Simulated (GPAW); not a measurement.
# Cd2TeSe (P3m1): the Te K absorption edge, part 3 of 3

Aim: the near-edge shape at the Te K edge of Cd2TeSe (P3m1), and what the core hole does to it.

GPAW 26.7.0; X-ray absorption from dipole matrix elements to empty bands, plane-wave PAW LDA.

So far. Step 3 (Spectrum without a core hole, Te atom 1): Main maxima below 27 eV (height): 6.8 eV (1.16). A K edge sees empty p states on the absorber. Step 5 (Spectrum with XCH, Te atom 1): Main maxima below 27 eV (height): 5.6 eV (1.10). 

**7. Spectrum with XCH, Te atom 1**

A smaller cell brings the holes closer; here they are 4.5 Å apart.

Changed against the first core-hole run: supercell atoms from 12 to 4; the field's mesh follows (3×3×3 to 5×5×3).

xas.py

```python
import numpy as np
from ase import Atoms
from ase.parallel import parprint, paropen
from gpaw import GPAW, PW, FermiDirac, Mixer, MixerDif, setup_paths
from gpaw.test import gen
setup_paths.insert(0, '.')
gen('Te', name='fch1s', xcname='LDA', corehole=(1, 0, 1), write_xml=True)
from gpaw.mpi import world
world.barrier()

atoms = Atoms('TeCd2Se',
    cell=[[-2.24563523, -3.88955432, 0],
     [-4.49127047, 0, 0],
     [0, 0, -7.34132967]],
    scaled_positions=[[0, 0, 0.37211319],
     [0, 0, 0.98489259],
     [0.66666667, 0.66666667, 0.51630141],
     [0.66666667, 0.66666667, 0.87869181]],
    pbc=True)
atoms.calc = calc = GPAW(legacy_gpaw=True, mode=PW(430), xc='LDA', setups={0: 'fch1s'},
    kpts={'size': (5, 5, 3), 'gamma': True}, occupations=FermiDirac(0.1),
    charge=-1, mixer=Mixer(0.1, 5, 50), maxiter=150,
    convergence={'density': 0.0001}, txt='scf.txt')
energy = atoms.get_potential_energy() + calc.get_reference_energy()
ef = calc.get_fermi_level()
out = dict(energy=energy, fermi=ef, forces=atoms.get_forces().tolist())
parprint(f'all-electron energy {energy:.4f} eV, Fermi level {ef:.4f} eV')
ev = np.array([[calc.get_eigenvalues(k, s) for k in range(len(calc.get_ibz_k_points()))] for s in range(calc.get_number_of_spins())])
out['homo'], out['lumo'], out['counts'] = ev[ev < ef].max(), ev[ev > ef].min(), sorted(set((ev < ef).sum((0, 2)).tolist()))
out['filled'] = (ev[:, 0] < ef).sum(1).tolist()

from ase.units import Ha
from gpaw.xas import dipole_matrix_elements
nb = int(calc.get_number_of_electrons() / 2) + 79
top, nb = nb, nb + 8 + nb // 12
nscf = calc.fixed_density(kpts={'size': (5, 5, 3), 'gamma': True}, nbands=nb,
    convergence={'bands': top, 'eigenstates': 1e-5}, maxiter=60, txt='nscf.txt')
cell = atoms.cell.array
ops = [cell.T @ U.T @ np.linalg.inv(cell.T) for U in nscf.wfs.kd.symmetry.op_scc]
E = np.arange(-6, 34, 0.1)
fwhm = np.interp(E, [4, 25], [9.89, 9.89])
Y, X, zero, highest = 0, 0, 1e9, 1e9
for spin in range(nscf.get_number_of_spins()):
    wfs = nscf.wfs
    A = dipole_matrix_elements(wfs.setups[0])
    eps = np.zeros((wfs.kd.nibzkpts, nb))
    d = np.zeros((3, A.shape[1], wfs.kd.nibzkpts, nb), complex)
    for kpt in wfs.kpt_u:
        if kpt.s == spin and 0 in kpt.P_ani:
            eps[kpt.k] = kpt.eps_n * Ha
            d[:, :, kpt.k] = (kpt.weight * wfs.nspins / 2) ** 0.5 * np.inner(A, kpt.P_ani[0])
    world.sum(eps)
    world.sum(d)
    T = np.einsum('amkn,bmkn->abkn', d, d.conj()).real
    T = sum(np.einsum('ai,ijkn,bj->abkn', R, T, R) for R in ops) / len(ops)
    empty = eps > ef
    zero, highest = min(zero, eps[empty].min()), min(highest, eps[:, top - 1].min())
    lines = [(eps, T, empty)] if spin == 0 else lines + [(eps, T, empty)]
for eps, T, empty in lines:
    f = np.einsum('aakn->akn', T).reshape(3, -1)
    x = eps.ravel() - zero
    w = np.interp(x, E, fwhm) / 2.35482
    g = np.exp(-0.5 * ((E[:, None] - x) / w) ** 2) / (w * (2 * np.pi) ** 0.5)
    Y = Y + (f * empty.ravel()) @ g.T
    X = X + (f * ~empty.ravel()) @ g.T
out.update(E=E.round(2).tolist(), xas=Y.tolist(), xes=X.tolist(), zero=zero, valid=highest - zero, nk=len(eps), nb=nb)
for i in range(0, len(E), 10):
    parprint(f'{E[i]:7.2f}', *(f'{v:10.3e}' for v in Y[:, i]))
import json
with paropen('out.json', 'w') as f:
    json.dump(out, f)
```

Command:

```
$ OMP_NUM_THREADS=1 mpirun -n 4 gpaw python xas.py
```

Numbers of over 12 decimals in the logs are rounded to 6 here.

What it wrote:

```text
Input parameters:
  charge: -1
  convergence: {density: 0.0001}
  kpts: {gamma: True,
         size: (5, 5, 3)}
  maxiter: 150
  mixer: {backend: pulay,
          beta: 0.1,
          method: separate,
          nmaxold: 5,
          weight: 50}
  mode: {ecut: 430.0,
         name: pw}
  occupations: {fixmagmom: False,
                name: fermi-dirac,
                width: 0.1}
  setups: {0: fch1s}

Initialize ...

[...]
*p    :     0.428194
*d    :     0.000000
--------------------------------

Diagonalizing with gridspacing h=0.050

state   all-electron     PAW
-------------------------------
5s:      -0.963070    -0.968339
5p:      -0.571806    -0.574561
*d:                   -0.150635
*f:                   -0.022715
-------------------------------
all-electron energy -522862.8554 eV, Fermi level 5.2199 eV
[...]
32.00  1.332e-08  1.332e-08  1.232e-08
  33.00  1.294e-08  1.294e-08  1.196e-08
[key lines of the parts left out:]
Converged after 17 iterations.
Dipole moment: (-2.189219, -1.263946, -8.589119) |e|*Ang
Free energy:    -21.452502
Fermi level: 5.21995
```

Run time: 79 s. Hardware: 4 MPI ranks of Arm Neoverse N1, shared host; peak memory 0.27 GiB; 5.2 min of CPU time.

These settings depart from the first run's and aren't meant as converged.

Against the first run the r.m.s. difference is 2 %. The highest intensity below 24 eV goes from 5.6 eV (1.10) to 5.4 eV (1.08).

```tsv
E (eV)	first run	this run
-2.0	0.45	0.48
-0.5	0.64	0.67
1.0	0.82	0.84
2.5	0.97	0.98
4.0	1.06	1.06
5.5	1.10	1.08
7.0	1.08	1.06
8.5	1.04	1.03
10.0	1.01	1.00
11.5	0.98	0.98
13.0	0.97	0.99
14.5	0.98	0.99
16.0	0.99	1.00
17.5	1.00	1.01
19.0	1.02	1.00
20.5	1.03	1.00
22.0	1.03	1.01
23.5	1.05	1.02
25.0	1.06	1.05
26.5	1.07	1.07
28.0	1.07	1.09
29.5	1.06	1.09
31.0	1.03	1.08
```

**8. What the core hole does**

Both curves are counted from their own zero, so only the shift of weight within the empty states shows.

```tsv
E (eV)	no hole	XCH
-2.0	0.35	0.45
-1.0	0.46	0.58
0.0	0.59	0.70
1.0	0.72	0.82
2.0	0.85	0.93
3.0	0.96	1.01
4.0	1.05	1.06
5.0	1.11	1.09
6.0	1.15	1.10
7.0	1.16	1.08
8.0	1.14	1.06
9.0	1.11	1.03
10.0	1.08	1.01
11.0	1.04	0.99
12.0	1.01	0.98
13.0	0.99	0.97
14.0	0.97	0.98
15.0	0.96	0.98
16.0	0.96	0.99
17.0	0.96	1.00
18.0	0.96	1.01
19.0	0.97	1.02
20.0	0.97	1.02
21.0	0.97	1.03
22.0	0.98	1.03
23.0	0.98	1.04
24.0	0.99	1.05
25.0	0.99	1.06
26.0	1.00	1.07
27.0	1.01	1.07
28.0	1.02	1.07
29.0	1.02	1.07
30.0	1.03	1.06
31.0	1.02	1.03
32.0	1.02	1.00
```

With each curve scaled to its own mean, the area from −2 to 6 eV with the hole is 7.0 against 6.5, and the centre of weight from −1 to 20 eV moves by -0.1 eV (first and strongest maxima below 20 eV: 6.8 eV (1.16) without the hole, 5.6 eV (1.10) with it), a small effect on these measures.

**9. Results**

```
absorber and edge             : Te K, atom 1 of the ground-state input (counted from 1)
surroundings                  : 3 Cd at 2.80 Å and 1 Cd at 2.84 Å (tetrahedral, site symmetry 3m)
highest intensity below 24 eV : 5.6 eV above the zero, height 1.10
```

In words: The Te K edge of atom 1, with 3 Cd at 2.80 Å and 1 Cd at 2.84 Å (tetrahedral, site symmetry 3m), has its highest intensity of the first 24 eV at 5.6 eV above the zero, 1.1 times the mean level of the first 20 eV (Gaussian full width 9.89 eV). With each curve scaled to its own mean, the area from −2 to 6 eV with the hole is 7.0 against 6.5, and the centre of weight from −1 to 20 eV moves by -0.1 eV (first and strongest maxima below 20 eV: 6.8 eV (1.16) without the hole, 5.6 eV (1.10) with it), a small effect on these measures. A cell with holes 4.5 Å apart changes the curve by 2 % r.m.s. (1 % after the best shift). 1 further run of this session is left out of this account as redundant. The script folds with a Gaussian, whereas the core hole's own line is a Lorentzian, so the onset is too steep and the first peak too high. The unit cell's mesh shows no gap over 0.35 eV. That is right for a metallic compound; for a small-gap or correlated insulator it would be the fault of the functional or of the assumed magnetic order, and the hole would be screened too well. The structure is a computed Materials Project entry and may be a hypothetical form.

[Banner, clock and machine lines of the logs are left out without a mark of their own.]

[Logs are printed without paths, hosts, clocks, repeated set-up lines and the standing remarks that a program may print on its own settings, such as how far it seeks lower states.]

[Hosts, paths, dates, database ids (printed as entryN), source tags and the programs' standing remarks are cut or masked in the printed files.]

[Lists of maxima count a maximum above −3 eV only where it reaches 4 % of the highest in the window and stands out from its surroundings by 2 % of it (1.5 % where it reaches 55 %); shoulders and weaker maxima are passed over, and of the rest the first, up to two pre-edge ones and the few strongest are named.]
